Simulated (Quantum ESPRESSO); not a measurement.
# Grüneisen parameters and expansion of GaP (F-43m), part 2 of 8

Wanted: mode Grüneisen parameters of GaP and a free-energy fit over volumes.

Measurements to reproduce:
- volume expansion coefficient 15.9 1e-6/K, heat capacity C_P per formula unit 44.2 J/mol/K and bulk modulus 88.7 GPa near room temperature (given in “High-Throughput Prediction of Finite-Temperature Properties using the Quasi-Harmonic Approximation”, 2016, arXiv:1603.06924)

Quantum ESPRESSO 7.5; DFT LDA, scalar-relativistic, plane waves, GBRV ultrasoft pseudopotentials.

So far, gap on the k-mesh (eV): step 2 (a first coarse run) 1.49.

## (3) Relaxation

Phonons are second derivatives about a minimum, so cell and atoms are relaxed first, inside the symmetry of the start.

Input file relax.in:

```
 &control
    calculation='vc-relax',
    prefix='x',
    outdir='./tmp',
    pseudo_dir='./pseudo',
    tprnfor=.true.,
    tstress=.true.,
    forc_conv_thr=2.0d-05,
    etot_conv_thr=1.0d-07,
    nstep=40,
 /
 &system
    ibrav=0,
    nat=2,
    ntyp=2,
    ecutwfc=34.0,
    ecutrho=204.0,
    occupations='fixed',
    nbnd=14,
 /
 &electrons
    conv_thr=1.0d-11,
    mixing_beta=0.7,
    electron_maxstep=100,
 /
 &ions
 /
 &cell
    press_conv_thr=0.1,
 /
ATOMIC_SPECIES
 Ga     69.7230  Ga.upf
 P      30.9738  P.upf
CELL_PARAMETERS angstrom
     0.000000000    2.725250000    2.725250000
     2.725250000    0.000000000    2.725250000
     2.725250000    2.725250000    0.000000000
ATOMIC_POSITIONS crystal
 Ga     0.000000000   0.000000000   0.000000000
 P      0.250000000   0.250000000   0.250000000
K_POINTS automatic
 8 8 8 0 0 0
```

Run with:

```
> OMP_NUM_THREADS=1 mpirun -n 4 pw.x -nk 4 -in relax.in > relax.out
```

The program printed:

```text
[banner, memory and clock lines left out]
Program PWSCF v.7.5

     Message from routine setup:
     using ibrav=0 with symmetry is DISCOURAGED, use correct ibrav instead

     G-vector sticks info

     bravais-lattice index     =            0
     lattice parameter (alat)  =       7.2832  a.u.
     unit-cell volume          =     273.1780 (a.u.)^3
     number of atoms/cell      =            2
     number of atomic types    =            2
     number of electrons       =        24.00
     number of Kohn-Sham states=           14
     kinetic-energy cutoff     =      34.0000  Ry
     charge density cutoff     =     204.0000  Ry
     scf convergence threshold =      1.0E-11
     mixing beta               =       0.7000
     number of iterations used =            8  plain     mixing
     energy convergence thresh.=      1.0E-07
     force convergence thresh. =      2.0E-05
     press convergence thresh. =      1.0E-01
     Exchange-correlation=  SLA  PZ   NOGX NOGC
                           (   1   1   0   0   0   0   0)
     nstep                     =           40

     celldm(1)=   7.283166  celldm(2)=   0.000000  celldm(3)=   0.000000
     celldm(4)=   0.000000  celldm(5)=   0.000000  celldm(6)=   0.000000

     crystal axes: (cart. coord. in units of alat)
               a(1) = (   0.000000   0.707107   0.707107 )
               a(2) = (   0.707107   0.000000   0.707107 )
               a(3) = (   0.707107   0.707107   0.000000 )

     reciprocal axes: (cart. coord. in units 2 pi/alat)
               b(1) = ( -0.707107  0.707107  0.707107 )
               b(2) = (  0.707107 -0.707107  0.707107 )
               b(3) = (  0.707107  0.707107 -0.707107 )

     PseudoPot. # 1 for Ga read from file:
     ./pseudo/Ga.upf
     Pseudo is Ultrasoft + core correction, Zval = 19.0
     Using radial grid of  871 points,  6 beta functions with:
                l(1) =   0
                l(2) =   0
                l(3) =   1
                l(4) =   1
                l(5) =   2
                l(6) =   2
     Q(r) pseudized with  8 coefficients,  rinner =    1.250   1.250   1.250
                                                       1.250   1.250

     PseudoPot. # 2 for P  read from file:
     ./pseudo/P.upf
     Pseudo is Ultrasoft + core correction, Zval =  5.0
     Using radial grid of  903 points,  6 beta functions with:
                l(1) =   0
                l(2) =   0
                l(3) =   1
                l(4) =   1
                l(5) =   2
                l(6) =   2
     Q(r) pseudized with  8 coefficients,  rinner =    1.300   1.300   1.300
                                                       1.300   1.300

     atomic species   valence    mass     pseudopotential
     Ga               19.00    69.72300     Ga( 1.00)
     P                 5.00    30.97380     P ( 1.00)

     24 Sym. Ops. (no inversion) found

   Cartesian axes

     site n.     atom                  positions (alat units)
         1        Ga     tau(   1) = (   0.0000000   0.0000000   0.0000000  )
         2        P      tau(   2) = (   0.3535534   0.3535534   0.3535534  )

     number of k points=    29
                       cart. coord. in units 2pi/alat
        k(    1) = (   0.0000000   0.0000000   0.0000000), wk =   0.0039062
        k(    2) = (   0.0883883   0.0883883  -0.0883883), wk =   0.0312500
        k(    3) = (   0.1767767   0.1767767  -0.1767767), wk =   0.0312500
        k(    4) = (   0.2651650   0.2651650  -0.2651650), wk =   0.0312500
        k(    5) = (  -0.3535534  -0.3535534   0.3535534), wk =   0.0156250
        k(    6) = (   0.1767767   0.0000000   0.0000000), wk =   0.0234375
        k(    7) = (   0.2651650   0.0883883  -0.0883883), wk =   0.0937500
        k(    8) = (   0.3535534   0.1767767  -0.1767767), wk =   0.0937500
        k(    9) = (  -0.2651650  -0.4419417   0.4419417), wk =   0.0937500
        k(   10) = (  -0.1767767  -0.3535534   0.3535534), wk =   0.0937500
        k(   11) = (  -0.0883883  -0.2651650   0.2651650), wk =   0.0937500
        k(   12) = (   0.0000000  -0.1767767   0.1767767), wk =   0.0468750
        k(   13) = (   0.3535534   0.0000000   0.0000000), wk =   0.0234375
        k(   14) = (   0.4419417   0.0883883  -0.0883883), wk =   0.0937500
        k(   15) = (  -0.1767767  -0.5303301   0.5303301), wk =   0.0937500
        k(   16) = (  -0.0883883  -0.4419417   0.4419417), wk =   0.0937500
[...]
Dense  grid:    13539 G-vectors     FFT dimensions: (  36,  36,  36)

     Smooth grid:     7391 G-vectors     FFT dimensions: (  27,  27,  27)

     Check: negative core charge=   -0.000001

     Initial potential from superposition of free atoms

     starting charge      22.9999, renormalised to      24.0000
     Starting wfcs are   16 randomized atomic wfcs

     per-process dynamical memory:    28.6 Mb

     Self-consistent Calculation

     iteration #  1     ecut=    34.00 Ry     beta= 0.70
     Davidson diagonalization with overlap
     ethr =  1.00E-02,  avg # of iterations =  3.1

     total energy              =    -425.90809472 Ry
     estimated scf accuracy    <       7.06282034 Ry

     iteration #  2     ecut=    34.00 Ry     beta= 0.70
     Davidson diagonalization with overlap
     ethr =  1.00E-02,  avg # of iterations =  3.1

     total energy              =    -429.82208956 Ry
     estimated scf accuracy    <       7.18253454 Ry

     iteration #  3     ecut=    34.00 Ry     beta= 0.70
     Davidson diagonalization with overlap
     ethr =  1.00E-02,  avg # of iterations =  2.4

     total energy              =    -430.61016993 Ry
     estimated scf accuracy    <       0.48330308 Ry

     iteration #  4     ecut=    34.00 Ry     beta= 0.70
     Davidson diagonalization with overlap
     ethr =  2.01E-03,  avg # of iterations =  1.5

     total energy              =    -430.56575940 Ry
     estimated scf accuracy    <       0.13695385 Ry

     iteration #  5     ecut=    34.00 Ry     beta= 0.70
     Davidson diagonalization with overlap
     ethr =  5.71E-04,  avg # of iterations =  2.0

     total energy              =    -430.59007495 Ry
     estimated scf accuracy    <       0.00279139 Ry

     iteration #  6     ecut=    34.00 Ry     beta= 0.70
     Davidson diagonalization with overlap
     ethr =  1.16E-05,  avg # of iterations =  5.3

     total energy              =    -430.59150512 Ry
     estimated scf accuracy    <       0.00013652 Ry

     iteration #  7     ecut=    34.00 Ry     beta= 0.70
     Davidson diagonalization with overlap
     ethr =  5.69E-07,  avg # of iterations =  5.0

     total energy              =    -430.59154870 Ry
[...]
1.300   1.300

     atomic species   valence    mass     pseudopotential
     Ga               19.00    69.72300     Ga( 1.00)
     P                 5.00    30.97380     P ( 1.00)

     24 Sym. Ops. (no inversion) found

   Cartesian axes

     site n.     atom                  positions (alat units)
         1        Ga     tau(   1) = (  -0.0000000  -0.0000000   0.0000000  )
         2        P      tau(   2) = (   0.3497966   0.3497966   0.3497966  )

     number of k points=    29
                       cart. coord. in units 2pi/alat
[...]
k(   22) = (   0.3573505   0.1786753   0.0000000), wk =   0.0937500
        k(   23) = (  -0.2680129  -0.4466881   0.6253634), wk =   0.1875000
        k(   24) = (  -0.1786753  -0.3573505   0.5360258), wk =   0.0937500
        k(   25) = (  -0.1786753  -0.5360258   0.7147010), wk =   0.0937500
        k(   26) = (  -0.0893376  -0.4466881   0.6253634), wk =   0.1875000
        k(   27) = (   0.0000000  -0.3573505   0.5360258), wk =   0.0937500
        k(   28) = (  -0.7147010   0.1786753  -0.0000000), wk =   0.0468750
        k(   29) = (  -0.7147010   0.3573505   0.0000000), wk =   0.0234375

     Dense  grid:    13107 G-vectors     FFT dimensions: (  36,  36,  36)

     Smooth grid:     7119 G-vectors     FFT dimensions: (  27,  27,  27)

     Check: negative core charge=   -0.000001

     Initial potential from superposition of free atoms

     starting charge      22.9999, renormalised to      24.0000
     Starting wfcs are   16 randomized atomic wfcs

     per-process dynamical memory:    32.7 Mb

     Self-consistent Calculation

[...]
c_bands:  1 eigenvalues not converged
[...]
total energy              =    -430.59233870 Ry
[...]
iteration # 11     ecut=    34.00 Ry     beta= 0.70
     Davidson diagonalization with overlap
     ethr =  2.03E-09,  avg # of iterations =  2.1

     total energy              =    -430.59233856 Ry
     estimated scf accuracy    <       0.00000027 Ry

     iteration # 12     ecut=    34.00 Ry     beta= 0.70
     Davidson diagonalization with overlap
     ethr =  1.12E-09,  avg # of iterations =  2.2

     total energy              =    -430.59233865 Ry
     estimated scf accuracy    <       0.00000001 Ry

     iteration # 13     ecut=    34.00 Ry     beta= 0.70
     Davidson diagonalization with overlap
     ethr =  5.66E-11,  avg # of iterations =  3.4

     total energy              =    -430.59233865 Ry
     estimated scf accuracy    <          4.3E-09 Ry

     iteration # 14     ecut=    34.00 Ry     beta= 0.70
     Davidson diagonalization with overlap
     ethr =  1.80E-11,  avg # of iterations =  2.8

     total energy              =    -430.59233866 Ry
     estimated scf accuracy    <          1.3E-09 Ry

     iteration # 15     ecut=    34.00 Ry     beta= 0.70
     Davidson diagonalization with overlap
     ethr =  5.22E-12,  avg # of iterations =  2.0

     total energy              =    -430.59233866 Ry
     estimated scf accuracy    <          2.7E-10 Ry

     iteration # 16     ecut=    34.00 Ry     beta= 0.70
     Davidson diagonalization with overlap
     ethr =  1.12E-12,  avg # of iterations =  2.8

     total energy              =    -430.59233866 Ry
     estimated scf accuracy    <          2.5E-11 Ry

     iteration # 17     ecut=    34.00 Ry     beta= 0.70
     Davidson diagonalization with overlap
     ethr =  1.02E-13,  avg # of iterations =  4.1

     total energy              =    -430.59233866 Ry
     estimated scf accuracy    <          3.7E-13 Ry

     iteration # 18     ecut=    34.00 Ry     beta= 0.70
     Davidson diagonalization with overlap
     ethr =  1.00E-13,  avg # of iterations =  1.0

     End of self-consistent calculation

          k = 0.0000 0.0000 0.0000 (   893 PWs)   bands (ev):

[...]
k = 0.0893 0.0893-0.0893 (   905 PWs)   bands (ev):

[...]
k = 0.1787 0.1787-0.1787 (   896 PWs)   bands (ev):

[...]
k = 0.2680 0.2680-0.2680 (   884 PWs)   bands (ev):

[...]
k = 0.1787 0.0000-0.0000 (   889 PWs)   bands (ev):

[...]
k = 0.2680 0.0893-0.0893 (   888 PWs)   bands (ev):

[...]
k = 0.3574 0.1787-0.1787 (   892 PWs)   bands (ev):

[...]
k = 0.0000-0.1787 0.1787 (   903 PWs)   bands (ev):

[...]
k = 0.3574 0.0000-0.0000 (   881 PWs)   bands (ev):

[...]
k = 0.4467 0.0893-0.0893 (   880 PWs)   bands (ev):

[...]
k =-0.1787-0.5360 0.5360 (   888 PWs)   bands (ev):

[...]
k =-0.0893-0.4467 0.4467 (   880 PWs)   bands (ev):

[...]
k = 0.0000-0.3574 0.3574 (   883 PWs)   bands (ev):

[...]
k = 0.5360-0.0000 0.0000 (   882 PWs)   bands (ev):

[...]
k =-0.0893-0.6254 0.6254 (   889 PWs)   bands (ev):

[...]
k = 0.0000-0.5360 0.5360 (   890 PWs)   bands (ev):

[...]
k =-0.7147-0.0000 0.0000 (   894 PWs)   bands (ev):

[...]
k = 0.3574 0.1787 0.0000 (   885 PWs)   bands (ev):

   -85.8102 -85.8101 -85.8101  -6.8224  -6.7184  -6.7139  -6.6498  -6.6271
[...]
k =-0.2680-0.4467 0.6254 (   886 PWs)   bands (ev):

   -85.8103 -85.8102 -85.8102  -6.8389  -6.7145  -6.7037  -6.6475  -6.6273
[...]
k =-0.1787-0.3574 0.5360 (   882 PWs)   bands (ev):

   -85.8103 -85.8102 -85.8102  -6.8450  -6.7140  -6.7001  -6.6435  -6.6292
[...]
k =-0.1787-0.5360 0.7147 (   880 PWs)   bands (ev):

   -85.8103 -85.8102 -85.8101  -6.8548  -6.6991  -6.6892  -6.6623  -6.6206
    -2.4166   1.9120   4.6758   5.2780  10.6039  11.2678

          k =-0.0893-0.4467 0.6254 (   889 PWs)   bands (ev):

   -85.8103 -85.8102 -85.8102  -6.8551  -6.7039  -6.6855  -6.6562  -6.6254
    -1.8353   1.2582   3.9871   5.0819  11.0180  12.7430

          k = 0.0000-0.3574 0.5360 (   891 PWs)   bands (ev):

   -85.8103 -85.8102 -85.8102  -6.8484  -6.7102  -6.6905  -6.6496  -6.6299
    -2.0378   1.4773   3.8255   5.4578  11.4438  13.3560

          k =-0.7147 0.1787-0.0000 (   884 PWs)   bands (ev):

   -85.8102 -85.8102 -85.8102  -6.8670  -6.6895  -6.6810  -6.6658  -6.6188
    -1.6415   1.0043   4.5757   4.6417  10.5149  10.7339

          k =-0.7147 0.3574 0.0000 (   892 PWs)   bands (ev):

   -85.8103 -85.8103 -85.8103  -6.8553  -6.7056  -6.6816  -6.6550  -6.6276
    -1.5864   1.1207   4.1392   4.2820  12.5109  12.8083

     highest occupied, lowest unoccupied level (ev):     7.9129    9.3462

!    total energy              =    -430.59233866 Ry
     estimated scf accuracy    <          2.3E-14 Ry

     The total energy is the sum of the following terms:
     one-electron contribution =    -393.26049243 Ry
     hartree contribution      =     205.01343068 Ry
     xc contribution           =     -53.72615579 Ry
     ewald contribution        =    -188.61912111 Ry

     convergence has been achieved in  18 iterations

     Forces acting on atoms (cartesian axes, Ry/au):

     atom    1 type  1   force =     0.00000000    0.00000000   -0.00000000
     atom    2 type  2   force =    -0.00000000   -0.00000000    0.00000000

     Total force =     0.000000     Total SCF correction =     0.000000

     Computing stress (Cartesian axis) and pressure

          total   stress  (Ry/bohr**3)                   (kbar)     P=       -0.53
  -0.00000360   0.00000000  -0.00000000           -0.53        0.00       -0.00
   0.00000000  -0.00000360  -0.00000000            0.00       -0.53       -0.00
  -0.00000000  -0.00000000  -0.00000360           -0.00       -0.00       -0.53

     XML data file, charge density, pseudopotentials, collected wavefunctions
```

The job ended after 15 s (4 MPI ranks of Intel Xeon Platinum 8375C at 2.90GHz (Ice Lake), shared host; 60 s of CPU time).

Relaxation path:

```tsv
step	energy less that of the first step (eV)	largest force (eV/Å)	volume (Å³)
1	0.0000	0.0000	40.48
2	-0.0076	0.0000	39.92
3	-0.0111	0.0000	39.17
4	-0.0111	0.0000	39.20
5	-0.0111	0.0000	39.20
6	-0.0106	0.0000	39.20
```

```tsv
conventional cell, symmetrised	before	after	change
a (Å)	5.451	5.393	-1.1 %
b (Å)	5.451	5.393	-1.1 %
c (Å)	5.451	5.393	-1.1 %
volume (Å³/atom)	20.24	19.60	-3.2 %
```

The relaxed structure:

```cif
data_structure
_symmetry_space_group_name_H-M 'P 1'
_symmetry_Int_Tables_number 1
_cell_length_a 3.8131
_cell_length_b 3.8131
_cell_length_c 3.8131
_cell_angle_alpha 60.000
_cell_angle_beta 60.000
_cell_angle_gamma 60.000
_cell_volume 39.20
loop_
_atom_site_label
_atom_site_type_symbol
_atom_site_fract_x
_atom_site_fract_y
_atom_site_fract_z
_atom_site_occupancy
Ga1 Ga 0.00000 0.00000 0.00000 1
P2 P 0.25000 0.25000 0.25000 1
```

This step gave:

| Property | Result |
| --- | --- |
| volume per atom | 19.60 Å³ |
| pressure | -0.05300 GPa |
| gap on the k-mesh | 1.433 eV |

After the last step pw.x solved the final cell once more on a basis chosen for it, which moves the energy without moving the atoms.

[end of part 2 of 8]

[Logs are printed without paths, hosts, clocks, repeated set-up lines and the standing remarks that a program may print on its own settings, such as how far it seeks lower states.]

[Hosts, paths, dates, database ids (printed as entryN), source tags and the programs' standing remarks are cut or masked in the printed files.]

[A step with changed settings may run another functional than the one named; its input shows which.]

[Of the runs on displaced cells, only some may be shown.]
